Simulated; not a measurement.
# PbS (Galena, Fm-3m): modes against uniaxial strain along [001]

Aim: how do the optical modes of PbS (Galena, Fm-3m) shift and split under this strain?

Program: an electronic-structure code. Level of theory: DFT LDA, scalar-relativistic, plane waves, PAW; PAW set soft_1. Results are calculated unless marked as measured.

The database entry behind the starting cell differs from later determinations by our own check (about 0.1 % short), so it need not match the best structure at ambient conditions.

## 1. The starting structure

Symmetry: Fm-3m, No. 225, cubic system. Conventional cell: a = 5.931 Å, b = 5.931 Å, c = 5.931 Å, α = 90.00°, β = 90.00°, γ = 90.00°. Nearest to S lie 6 Pb at 2.97 Å. Nearest to Pb lie 6 S at 2.97 Å. Farther neighbours and most contacts between anions are not listed.

Structure file:

```cif
data_structure
_symmetry_space_group_name_H-M 'Fm-3m'
_symmetry_Int_Tables_number 225
_cell_length_a 5.9315
_cell_length_b 5.9315
_cell_length_c 5.9315
_cell_angle_alpha 90.000
_cell_angle_beta 90.000
_cell_angle_gamma 90.000
_cell_volume 208.69
loop_
_atom_site_label
_atom_site_type_symbol
_atom_site_symmetry_multiplicity
_atom_site_Wyckoff_symbol
_atom_site_fract_x
_atom_site_fract_y
_atom_site_fract_z
_atom_site_occupancy
S1 S 4 b 0.50000 0.00000 0.00000 1
Pb1 Pb 4 a 0.00000 0.00000 0.00000 1
```

## 2. Relaxation

Harmonic phonons are second derivatives at a point where the forces vanish, and they are wanted at zero stress, so atoms and cell are relaxed first.

File input.yaml:

```yaml
crystal:
  lattice:
    - [0.0, 2.96575, 2.96575]
    - [2.96575, 0.0, 2.96575]
    - [2.96575, 2.96575, 0.0]
  atoms:
    - { symbol: S, position: [0.5, 0.5, 0.5] }
    - { symbol: Pb, position: [0.0, 0.0, 0.0] }
kpoints:
  mp_grid: { grid: [10, 10, 10] }
hamiltonian:
  xc: lda
  pseudopotentials: { kind: paw, paw: { folder: soft_1 }, xc_functional: pbe }
scf:
  occupations: { method: gaussian, width: 0.01 }
output:
  forces: true
  stress: true
  eigenvalues: true
relax:
  adjacent_minimum: "off"
  f_tol: 0.005
  max_steps: 80
  cell: { stress_tol: 0.05 }
```

Run with:

```bash
$ dft run input.yaml --threads 4 --pin off --max-ram 10240MiB --backend cpu --events-out ev --progress --plain --runs-dir out
```

Numbers of over 12 decimals in the logs are rounded to 6 here.

The program printed:

```text
Engine: dft, x86_64-unknown-linux-gnu
Pseudopotentials: kind: paw
Pseudopotential: S, paw, valence charge 6, recommended cutoff 420 eV (normal), soft_1/S.paw
Pseudopotential: Pb, paw, valence charge 14, recommended cutoff 420 eV (normal), soft_1/Pb.paw
Functional definition: SPW92
  exchange = slater_x
  correlation = pw_c
Crystal: 2 atoms, lattice volume = 52.172 Å³
Basis set: ecut = 420 eV, 965 PW (Γ)
Bands: 14, of which v1, the nominal top of the filled ones, is band 10 counted from 1 (9 counted from 0)
Symmetry: 48 space group operations
Space group: Fm-3m (ITA 225), of the structure as read, at distance tolerance 3.7e-5 Å
k-points: 47 of 1000
Non-local potential: S, projectors of the file, l = 0: 2, l = 1: 2, l = 2: 1
Non-local potential: Pb, projectors of the file, l = 0: 2, l = 1: 2, l = 2: 2, l = 3: 1
PAW form: soft (Blöchl's): semilocal exchange-correlation on the pseudo side does not see the compensation charge
PAW frozen core: S, regenerated for the run's functional, and the local potential with it (the file was generated under x = pbe(κ = 0.804, μ = 0.219515), c = pbe(β = 0.066725))
PAW frozen core: Pb, regenerated for the run's functional, and the local potential with it (the file was generated under x = pbe(κ = 0.804, μ = 0.219515), c = pbe(β = 0.066725))
PAW one-centre angular grid: S, 110 points (default); XC on 64 Gauss nodes
PAW one-centre angular grid: Pb, 590 points (default); XC on 64 Gauss nodes
Initial density: superposition of atomic densities (chi_scale 0.1, normalization cell, long waves kept (reshape's long-wave potential 0.00 eV rms))
Initial wavefunctions: pseudopotential atomic-orbital guess
Functional: x = slater, c = lda
SCF iter   1: F=—  HF=-12474.975595 eV  |F-HF|=—  |Δ(HF+E_count)|=         —  Δρ=2.79e-2  dr2=8.97e-1  ethr=3.10e-3  ⟨swp⟩=7.2  Hψ=4346  notcnv=0
preconditioner: auto → none  [insulator: Δε(μ)=0.628 eV  Ē_g=15.192 eV  σ=0.010 eV  W_gap=1.00  n_scr=14 (ndim 8)  ℏωp=23.0 eV  f_vac=0.000  D(μ)=0.00/eV (n_scr^D=0)  ε∞_Penn≈3.3]
SCF iter   2: F=—  HF=-12474.759611 eV  |F-HF|=—  |Δ(HF+E_count)|=   2.16e-1  Δρ=1.14e-2  dr2=1.31e-1  ethr=3.10e-3  ⟨swp⟩=2.2  Hψ=1220  notcnv=0
SCF iter   3: F=—  HF=-12474.724365 eV  |F-HF|=—  |Δ(HF+E_count)|=   3.52e-2  Δρ=1.66e-3  dr2=1.09e-3  ethr=6.57e-4  ⟨swp⟩=2.7  Hψ=1004  notcnv=0
SCF iter   4: F=—  HF=-12474.724241 eV  |F-HF|=—  |Δ(HF+E_count)|=   1.24e-4  Δρ=4.28e-4  dr2=5.24e-5  ethr=5.46e-6  ⟨swp⟩=2.6  Hψ=1703  notcnv=0
SCF iter   5: F=—  HF=-12474.724226 eV  |F-HF|=—  |Δ(HF+E_count)|=   1.49e-5  Δρ=1.01e-4  dr2=1.64e-6  ethr=2.62e-7  ⟨swp⟩=2.1  Hψ=1057  notcnv=0
SCF iter   6: F=-12474.724226 eV  HF=-12474.724226 eV  |F-HF|=4.01e-8  |Δ(HF+E_count)|=   3.07e-7  Δρ=6.73e-6  dr2=3.89e-8  ethr=5.00e-10  ⟨swp⟩=7.9  Hψ=3586  notcnv=0
SCF 1 converged in 6 iterations: F = -12474.724226 eV  dr2 = 3.89e-8
  greatest PAW one-centre occupation: 0.982 electrons in one spin orbital (limit 2), on the Pb atom at site 1 (counted from 0), in its partial waves of l = 2
relax step   1: F+E_penalty+E_count = -12474.72422607 eV  Δ(F+E_penalty+E_count) = +0.000e0 eV  max|allowed force component| = 3.780e-30 eV/Å  Δτ_max = 0.0000 Å  P = -2.577 GPa  Ω = 52.172 Å³  (6 SCF iters, dr2 threshold 1.00e-7 eV, accepted)
Crystal: 2 atoms, lattice volume = 48.569 Å³
Basis set: ecut = 420 eV, 941 PW (Γ)
Initial density: handed on by an earlier stage of this run
Initial wavefunctions: those handed on with the density
iter 1 solved again at ethr=9.21e-6 eV; its pass at ethr=3.10e-3 eV (dr2=1.84e-3 eV) is discarded
SCF iter   1: F=—  HF=-12474.735927 eV  |F-HF|=—  |Δ(HF+E_count)|=         —  Δρ=1.68e-3  dr2=1.62e-3  ethr=9.21e-6  ⟨swp⟩=3.1  Hψ=5882  notcnv=0
preconditioner: auto → none  [insulator: Δε(μ)=0.029 eV  Ē_g=15.556 eV  σ=0.010 eV  W_gap=0.96  n_scr=14 (ndim 8)  ℏωp=23.8 eV  f_vac=0.000  D(μ)=0.10/eV (n_scr^D=0)  ε∞_Penn≈3.3]
SCF iter   2: F=—  HF=-12474.735618 eV  |F-HF|=—  |Δ(HF+E_count)|=   3.09e-4  Δρ=7.56e-4  dr2=2.88e-4  ethr=8.09e-6  ⟨swp⟩=1.3  Hψ=687  notcnv=0
SCF iter   3: F=—  HF=-12474.735588 eV  |F-HF|=—  |Δ(HF+E_count)|=   3.05e-5  Δρ=1.20e-4  dr2=4.38e-6  ethr=1.44e-6  ⟨swp⟩=2.4  Hψ=867  notcnv=0
SCF iter   4: F=—  HF=-12474.735591 eV  |F-HF|=—  |Δ(HF+E_count)|=   3.35e-6  Δρ=2.47e-5  dr2=1.74e-7  ethr=2.19e-8  ⟨swp⟩=2.0  Hψ=1114  notcnv=0
iter 5 did not close the SCF: its close was put off for the readings that it lacked (scf_convergence_deferred on its scf_iter line)
SCF iter   5: F=-12474.735591 eV  HF=-12474.735591 eV  |F-HF|=8.80e-10  |Δ(HF+E_count)|=   4.37e-8  Δρ=6.44e-6  dr2=7.56e-9  ethr=8.71e-10  ⟨swp⟩=2.0  Hψ=1118  notcnv=0
SCF iter   6: F=-12474.735591 eV  HF=-12474.735591 eV  |F-HF|=1.18e-10  |Δ(HF+E_count)|=  1.09e-10  Δρ=8.53e-7  dr2=2.12e-10  ethr=3.78e-11  ⟨swp⟩=2.0  Hψ=2046  notcnv=0
SCF 2 converged in 6 iterations: F = -12474.735591 eV  dr2 = 2.12e-10
relax step   2: F+E_penalty+E_count = -12474.73559121 eV  Δ(F+E_penalty+E_count) = -1.137e-2 eV  max|allowed force component| = 1.052e-30 eV/Å  Δτ_max = 0.0000 Å  P = +1.836 GPa  Ω = 48.569 Å³  energy of the carried Pulay correction = +7.280e-4 eV  (6 SCF iters, dr2 threshold 2.00e-7 eV, accepted)
Crystal: 2 atoms, lattice volume = 50.006 Å³
iter 1 solved again at ethr=1.64e-6 eV; its pass at ethr=3.10e-3 eV (dr2=3.27e-4 eV) is discarded
SCF iter   1: F=—  HF=-12474.743195 eV  |F-HF|=—  |Δ(HF+E_count)|=         —  Δρ=6.57e-4  dr2=2.36e-4  ethr=1.64e-6  ⟨swp⟩=3.1  Hψ=5608  notcnv=0
preconditioner: auto → none  [insulator: Δε(μ)=0.073 eV  Ē_g=15.441 eV  σ=0.010 eV  W_gap=1.00  n_scr=14 (ndim 8)  ℏωp=23.5 eV  f_vac=0.000  D(μ)=0.00/eV (n_scr^D=0)  ε∞_Penn≈3.3]
SCF iter   2: F=—  HF=-12474.743169 eV  |F-HF|=—  |Δ(HF+E_count)|=   2.69e-5  Δρ=3.12e-4  dr2=4.83e-5  ethr=1.18e-6  ⟨swp⟩=1.0  Hψ=658  notcnv=0
SCF iter   3: F=—  HF=-12474.743166 eV  |F-HF|=—  |Δ(HF+E_count)|=   2.87e-6  Δρ=4.22e-5  dr2=3.83e-7  ethr=2.41e-7  ⟨swp⟩=2.6  Hψ=849  notcnv=0
iter 4 did not close the SCF: its close was put off for the readings that it lacked (scf_convergence_deferred on its scf_iter line)
SCF iter   4: F=-12474.743166 eV  HF=-12474.743166 eV  |F-HF|=2.46e-8  |Δ(HF+E_count)|=   1.22e-7  Δρ=6.60e-6  dr2=2.10e-8  ethr=1.91e-9  ⟨swp⟩=2.1  Hψ=1106  notcnv=0
iter 5 did not close the SCF: its close was put off for the readings that it lacked (scf_convergence_deferred on its scf_iter line)
SCF iter   5: F=-12474.743166 eV  HF=-12474.743166 eV  |F-HF|=7.95e-10  |Δ(HF+E_count)|=   1.16e-8  Δρ=2.22e-6  dr2=1.34e-9  ethr=1.05e-10  ⟨swp⟩=2.0  Hψ=1128  notcnv=0
SCF iter   6: F=-12474.743166 eV  HF=-12474.743166 eV  |F-HF|=2.00e-11  |Δ(HF+E_count)|=  3.80e-10  Δρ=3.42e-7  dr2=3.49e-11  ethr=6.72e-12  ⟨swp⟩=2.0  Hψ=2019  notcnv=0
SCF 3 converged in 6 iterations: F = -12474.743166 eV  dr2 = 3.49e-11
relax step   3: F+E_penalty+E_count = -12474.74316587 eV  Δ(F+E_penalty+E_count) = -7.575e-3 eV  max|allowed force component| = 2.695e-30 eV/Å  Δτ_max = 0.0000 Å  P = -0.065 GPa  Ω = 50.006 Å³  energy of the carried Pulay correction = +4.315e-4 eV  (6 SCF iters, dr2 threshold 2.00e-7 eV, accepted)
[...]
relax step   4: F+E_penalty+E_count = -12474.74318646 eV  Δ(F+E_penalty+E_count) = -2.059e-5 eV  max|allowed force component| = 1.874e-29 eV/Å  Δτ_max = 0.0000 Å  P = +0.001 GPa  Ω = 49.955 Å³  energy of the carried Pulay correction = +4.418e-4 eV  (6 SCF iters, dr2 threshold 1.07e-8 eV, accepted)
Initial wavefunctions: pseudopotential atomic-orbital guess (no wavefunctions were taken with the density)
iter 1 solved again at ethr=3.15e-7 eV; its pass at ethr=3.10e-3 eV (dr2=6.30e-5 eV) is discarded
SCF iter   1: F=—  HF=-12474.742770 eV  |F-HF|=—  |Δ(HF+E_count)|=         —  Δρ=6.70e-5  dr2=3.45e-7  ethr=3.15e-7  ⟨swp⟩=4.2  Hψ=6619  notcnv=0
preconditioner: auto → none  [insulator: Δε(μ)=0.072 eV  Ē_g=15.448 eV  σ=0.010 eV  W_gap=1.00  n_scr=14 (ndim 8)  ℏωp=23.5 eV  f_vac=0.000  D(μ)=0.00/eV (n_scr^D=0)  ε∞_Penn≈3.3]
SCF iter   2: F=—  HF=-12474.742767 eV  |F-HF|=—  |Δ(HF+E_count)|=   3.58e-6  Δρ=3.15e-5  dr2=6.42e-8  ethr=1.72e-9  ⟨swp⟩=2.2  Hψ=1091  notcnv=0
SCF iter   3: F=—  HF=-12474.742767 eV  |F-HF|=—  |Δ(HF+E_count)|=   3.48e-8  Δρ=5.79e-6  dr2=2.28e-9  ethr=3.21e-10  ⟨swp⟩=1.2  Hψ=675  notcnv=0
SCF iter   4: F=—  HF=-12474.742767 eV  |F-HF|=—  |Δ(HF+E_count)|=   1.22e-9  Δρ=3.54e-7  dr2=3.30e-11  ethr=1.14e-11  ⟨swp⟩=2.7  Hψ=1174  notcnv=0
iter 5 did not close the SCF: its close was put off for the readings that it lacked (scf_convergence_deferred on its scf_iter line)
SCF iter   5: F=-12474.742767 eV  HF=-12474.742767 eV  |F-HF|=0.00e0  |Δ(HF+E_count)|=  1.09e-11  Δρ=5.06e-8  dr2=1.43e-12  ethr=1.00e-12  ⟨swp⟩=1.1  Hψ=667  notcnv=0
SCF iter   6: F=-12474.742767 eV  HF=-12474.742767 eV  |F-HF|=1.82e-12  |Δ(HF+E_count)|=  1.82e-12  Δρ=1.78e-8  dr2=2.03e-13  ethr=1.00e-12  ⟨swp⟩=5.0  Hψ=2770  notcnv=0
SCF 5 converged in 6 iterations: F = -12474.742767 eV  dr2 = 2.03e-13
relax step   5: F+E_penalty+E_count = -12474.74276666 eV  Δ(F+E_penalty+E_count) = +4.198e-4 eV  max|allowed force component| = 1.295e-29 eV/Å  Δτ_max = 0.0000 Å  P = -0.003 GPa  Ω = 49.955 Å³  stress off target by 3.25e-3 GPa  SCF on the basis re-selected at this cell (its energy is not comparable with the rows above)  (6 SCF iters)
basis re-selected at this cell: Δ(F+E_penalty+E_count) = +4.198e-4 eV, ΔP = -0.004 GPa vs the last step (what re-selecting the basis moved, of the pressure what is left beyond the Pulay correction that the steps carried, after the strain that the cell walked since its last selection, with what the two solves' SCF thresholds leave and, on support functions, any second-order correction that the steps lacked; it is no m [...]
SCF converged after 6 iterations
Free energy (F): -12474.742767 eV
Harris-Foulkes:  -12474.742767 eV  (|F-HF|=1.82e-12)
Internal energy: -12474.742767 eV  (E = F + TS)
E sigma→0 (E₀):  -12474.742767 eV
Fermi energy:    9.020118 eV
--- Per-component energies (eV) ---
  E_band       = -47.221077
  E_kinetic    = 398.735566
  E_local      = -1161.229287  (includes V_loc(G=0)·N_el)
  E_nonlocal   = 344.925863
  E_hartree    = 435.649793
  E_xc         = -293.763585
  E_vxc        = -223.145771  (∫ρ·V_xc dr)
  E_paw        = -10663.723827  (= ΣΔE_a)
  E_vpaw       = -277.807040  (= ΣTr[D̂ρ^β])
  E_aug_tail   = -0.000007  (compensation charges beyond the density's cutoff)
  E_ewald      = -1535.412857
  E_core_change = 0.075574  (= ΣΔE_core)
  E_smearing   = -0.000000  (= −TS)
  E_closure    = -0.000000  (closes the sum)
  Σ components = -12474.742767   (vs F -12474.742767, Δ=0.00e0)
--- Forces (eV/Å), atoms counted from 1 ---
  atom   1  S     -0.00000000     0.00000000    -0.00000000
  atom   2  Pb     0.00000000    -0.00000000    -0.00000000
  max |Σ_I F_I| component: 1.92e-29 eV/Å
--- Stress (GPa, compression-positive) ---
       -0.003249       0.000000      -0.000000
       -0.000000      -0.003249      -0.000000
       -0.000000      -0.000000      -0.003249
  P = ⅓ Tr σ = -0.0032 GPa (-0.032 kbar)
--- Band table (eV; the first three rows and the last of 47) ---
  k-point 0: bands = [... 6 lower, 2.8976, 6.5877, 6.5877, 6.5877, 14.1542, 14.1542, 14.1542, 15.4778]
  k-point 1: bands = [... 6 lower, 2.5500, 6.6178, 6.6178, 6.8512, 13.1976, 13.5552, 13.5552, 15.4597]
  k-point 2: bands = [... 6 lower, 1.7491, 6.7057, 6.7057, 7.4063, 11.7931, 12.5181, 12.5181, 15.4660]
  k-point 46: bands = [... 6 lower, 0.7649, 3.8822, 4.4495, 7.4867, 11.4212, 13.2152, 13.8316, 16.2788]
--- Relaxed structure (4 steps of the walk, 4 accepted, 1 SCFs on fresh bases) ---
  F+E_penalty+E_count = -12474.74276666 eV   max|allowed force component| = 1.295e-29 eV/Å   (the final SCF, on the basis selected at the relaxed cell)
  cell:  # Å, volume = 49.9553 Å³
    - [0, 2.923147, 2.923147]
    - [2.923147, 0, 2.923147]
    - [2.923147, 2.923147, 0]
  atoms:
    - { symbol: S, position: [0.500000, 0.500000, 0.500000] }
    - { symbol: Pb, position: [0, 0, 0] }
```

Wall time 2.4 s (4 threads of Intel Xeon Platinum 8488C (Sapphire Rapids), shared host); peak memory 0.41 GiB; 7.7 s of CPU time.

Step by step:

| step | energy less that of the first step (eV) | largest force component (eV/Å) | pressure (GPa) | volume (Å³) |
| --- | --- | --- | --- | --- |
| 1 | 0.0000 | 0.0000 | -2.58 | 52.17 |
| 2 | -0.0114 | 0.0000 | 1.84 | 48.57 |
| 3 | -0.0189 | 0.0000 | -0.07 | 50.01 |
| 4 | -0.0190 | 0.0000 | 0.00 | 49.96 |
| 5* | -0.0185 | 0.0000 | 0.00 | 49.96 |

Relaxation steps marked * repeat the geometry before them on a plane-wave basis chosen anew for their cell, so energy and pressure can jump there.

The run keeps the 48 symmetry operations that it works with, so distortions that break them were not tested.

| conventional cell, symmetrised | before | after | change |
| --- | --- | --- | --- |
| a (Å) | 5.931 | 5.846 | -1.4 % |
| b (Å) | 5.931 | 5.846 | -1.4 % |
| c (Å) | 5.931 | 5.846 | -1.4 % |
| volume (Å³/atom) | 26.09 | 24.98 | -4.2 % |

The relaxed structure:

```
S Pb
1.0
     0.00000    2.92315    2.92315
     2.92315    0.00000    2.92315
     2.92315    2.92315    0.00000
S Pb
1 1
Direct
  0.50000 0.50000 0.50000
  0.00000 0.00000 0.00000
```

This step gave:

| Item | Value |
| --- | --- |
| pressure | -0.003249 GPa |
| volume per atom | 24.98 Å³ |
| gap on the k-mesh | 0.07230 eV |

In this step the volume went from 26.09 to 24.98 Å³/atom.

## 3. Tight relaxation

Phonons need small forces and stress, so the relaxation is finished with tight tolerances on 12×12×12 k points.

input.yaml, the sections that differ from step 2:

```yaml
crystal:
  lattice:
    - [0.0, 2.9231465217, 2.9231465217]
    - [2.9231465217, 0.0, 2.9231465217]
    - [2.9231465217, 2.9231465217, 0.0]
  atoms:
    - { symbol: S, position: [0.5, 0.5, 0.5] }
    - { symbol: Pb, position: [0.0, 0.0, 0.0] }
kpoints:
  mp_grid: { grid: [12, 12, 12] }
relax:
  adjacent_minimum: "off"
  f_tol: 0.001
  max_steps: 60
  cell: { stress_tol: 0.01 }
# hamiltonian, scf, output: as in step 2
```

The program printed:

```text
[...]
Crystal: 2 atoms, lattice volume = 49.955 Å³
Basis set: ecut = 420 eV, 941 PW (Γ)
Bands: 14, of which v1, the nominal top of the filled ones, is band 10 counted from 1 (9 counted from 0)
Symmetry: 48 space group operations
[...]
k-points: 72 of 1728
[...]
k-point 71: bands = [... 6 lower, 0.7003, 4.1554, 4.1554, 7.8581, 10.9790, 13.5209, 13.5209, 17.0726]
--- Relaxed structure (1 steps of the walk, 1 accepted, 1 SCFs on fresh bases) ---
[...]
cell:  # Å, volume = 49.9553 Å³
    - [0.0, 2.9231465217, 2.9231465217]
    - [2.9231465217, 0.0, 2.9231465217]
    - [2.9231465217, 2.9231465217, 0.0]
  atoms:
    - { symbol: S, position: [0.5, 0.5, 0.5] }
    - { symbol: Pb, position: [0.0, 0.0, 0.0] }
[key lines of the parts left out:]
SCF converged after 9 iterations
Free energy (F): -12474.742618 eV
Fermi energy:    9.020206 eV
P = ⅓ Tr σ = -0.0018 GPa (-0.018 kbar)
```

It took 1.4 s on 4 threads; peak memory 0.42 GiB.

Little changed from the start: no atom moved by 0.005 Å and no cell edge by 0.1 %.

Numbers from this step:

```
pressure          : -0.001839 GPa
gap on the k-mesh : 0.07218 eV
```

The forces vanish by symmetry and the pressure is -0.002 GPa, within the tolerances set. The cell now holds 24.98 Å³/atom.

## 4. Modes at rest

The force constants come from the linear response of the density to a displacement.

The modes at rest are the reference of the series.

input.yaml: that of step 3 with these lines changed.

```diff
@@ -16,9 +16,4 @@
 output:
-  forces: true
-  stress: true
   eigenvalues: true
-relax:
-  adjacent_minimum: "off"
-  f_tol: 0.001
-  max_steps: 60
-  cell: { stress_tol: 0.01 }
+phonons:
+  method: dfpt
```

The program printed:

```text
[...]
Crystal: 2 atoms, lattice volume = 49.955 Å³
Basis set: ecut = 420 eV, 941 PW (Γ), exchange–correlation on 60×60×60 points (8 copies of the dense FFT grid, shifted against one another)
Bands: 14, of which v1, the nominal top of the filled ones, is band 10 counted from 1 (9 counted from 0)
Symmetry: 48 space group operations
k-points: 163 of 1728 (irreducible under 8 space group operations, time reversal used)
[...]
SCF iter   1: F=—  HF=-12474.979133 eV  |F-HF|=—  |Δ(HF+E_count)|=         —  Δρ=2.79e-2  dr2=8.29e-1  ethr=3.10e-3  ⟨swp⟩=7.3  Hψ=15214  notcnv=0
[...]
SCF iter   8: F=-12474.742619 eV  HF=-12474.742619 eV  |F-HF|=9.09e-12  |Δ(HF+E_count)|=  6.00e-11  Δρ=1.02e-7  dr2=5.78e-12  ethr=1.00e-12  ⟨swp⟩=7.6  Hψ=12152  notcnv=0
SCF 1 converged in 8 iterations: F = -12474.742619 eV  dr2 = 5.78e-12
[...]
DFPT response loops at Γ: preconditioner auto → none (the input reference at scf.mixing.eps_inf says where Resta's filter doesn't serve); β = 0.50; Broyden in place of MSR1
SCF converged after 8 iterations
Free energy (F): -12474.742619 eV
[...]
Internal energy: -12474.742619 eV  (E = F + TS)
E sigma→0 (E₀):  -12474.742619 eV
Fermi energy:    9.020207 eV
[...]
--- Band table (eV; the first three rows and the last of 163) ---
  k-point 0: bands = [... 6 lower, 2.8976, 6.5880, 6.5880, 6.5880, 14.1541, 14.1541, 14.1541, 15.4778]
  k-point 1: bands = [... 6 lower, 2.6502, 6.6089, 6.6089, 6.7769, 13.4290, 13.7115, 13.7115, 15.4758]
  k-point 2: bands = [... 6 lower, 2.0431, 6.6706, 6.6706, 7.2108, 12.2474, 12.8665, 12.8665, 15.4276]
  k-point 162: bands = [... 6 lower, 0.7003, 4.1554, 4.1554, 7.8581, 10.9790, 13.5209, 13.5209, 17.0726]
--- Phonons (Γ-DFPT): 2 representative perturbations + reference, on 163 of 1728 k-points (Σ response iterations 6) ---
  k mesh reduced under 8 symmetry operations, with k and −k counted as one. Each operation leaves every solved perturbation unchanged. A smaller set is not used because it would not reduce the number of displacements times k-points to solve
  ASR residual: 1.595e-4 → 0.000e0 eV/Å²; symmetrization residual: 7.467e-6 eV/Å²
  ASR residual per site (eV/Å²): 2.60e-5 1.59e-4
  Γ frequencies (cm⁻¹): 0.00 0.00 0.00 62.00 62.00 62.00
  non-analytic LO–TO correction: not included (Born effective charges unavailable; polar crystals: no LO–TO splitting at Γ)
```

Elapsed: 5.3 s, on 4 threads; peak memory 0.65 GiB.

Reading the cycles: dr2 is the Hartree energy of the density residual (eV), the measure of convergence; HF is the Harris–Foulkes estimate of the energy, which meets the free energy F at convergence.

This step gave:

```yaml
sum_rule_residual_before_enforcement: 1.59e-4 eV/Å²
point_group: m-3m
highest_optical_mode_at_the_zone_centre_no_lo_to_term: 62 cm⁻¹
lowest_optical_zone_centre_mode: 62 cm⁻¹
```

Without the LO-TO term. Patterns of degenerate modes are one choice out of their space. The modes at Γ (shares of kinetic energy by element, %):

| mode | frequency (cm⁻¹) | symmetry | S % | Pb % |
| --- | --- | --- | --- | --- |
| 1 | 0.0 | acoustic | 13 | 87 |
| 2 | 0.0 | acoustic | 13 | 87 |
| 3 | 0.0 | acoustic | 13 | 87 |
| 4 | 62.0 | T1u | 87 | 13 |
| 5 | 62.0 | T1u | 87 | 13 |
| 6 | 62.0 | T1u | 87 | 13 |

Displacements in mode 6 (62.0 cm⁻¹), the largest set to 1:
```
S1   0.00  0.00  1.00
Pb2  0.00  0.00 -0.15
```

Before it was imposed, the acoustic sum rule was missed by 1.6e-4 eV/Å². Small misses are needed for a sound result but don't prove that mesh and cutoff are converged. The lowest optical mode is real, 62.0 cm⁻¹.

(Continued in part 2 of 2.)

[Logs are printed without paths, hosts, clocks, repeated set-up lines and the standing remarks that a program may print on its own settings, such as how far it seeks lower states.]

[Hosts, paths, dates, database ids (printed as entryN), source tags and the programs' standing remarks are cut or masked in the printed files.]
